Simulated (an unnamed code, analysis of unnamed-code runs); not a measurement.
Records of electronic-structure calculations.

A hop of S in Al2HgS4 (Fd-3m), charge +2. The cell holds 55 atoms: 16 Al, 8 Hg and 31 S. Its edges and angles: a = 10.268 Å, b = 10.268 Å, c = 10.268 Å, α = 90.0°, β = 90.0°, γ = 90.0°. It derives from Al2HgS4 (space group Fd-3m). Nearest the centre at fractional (0.640, 0.750, 0.250): S48 at 1.47 Å, Al16 at 2.08 Å, Al4 at 2.08 Å, S44 at 2.68 Å, S55 at 2.69 Å, Al8 at 2.94 Å, S26 at 3.26 Å, S38 at 3.26 Å. The cell carries charge +2. The calculation used plane-wave PAW DFT, PBEsol; relaxation of all atoms of a defect supercell at fixed charge in a uniform background (and 2 further levels or steps) in the unnamed code, with cutoff 420 eV, 1×1×1 k-mesh, hop length ideal 3.19652 Å in one of its runs. The barrier forward is 1.30 eV and the barrier backward is 1.30 eV. The end less start is 0.00 eV and the hop length is 2.93 Å. The band iterations, as the log counts them are 12 and the saddle search from image 3 is 1.30 eV. It took 4 runs, 5.6 min in all on 4 threads of Intel Xeon 6975P-C (Granite Rapids), shared host (the runs of this entry). The top of the band lies 1.30 eV above the start and 1.30 eV above the end, which are alike in energy and neighbours. With an assumed prefactor of 1e13 per second it gives one hop a second along this one path at about 500 K; whether such hops link up through the crystal wasn't checked. The cell carries charge +2 in a uniform background. One k-point samples the zone, so gaps and level spacings can miss the band edges. Limits: sampling at the zone centre alone can move energies of charged and open-shell states by tenths of an eV or more in cells of this size; spin–orbit coupling, which can matter with heavy atoms, is left out.

[Hosts, paths, dates, database ids (printed as entryN), source tags and the programs' standing remarks are cut or masked in the printed files.]
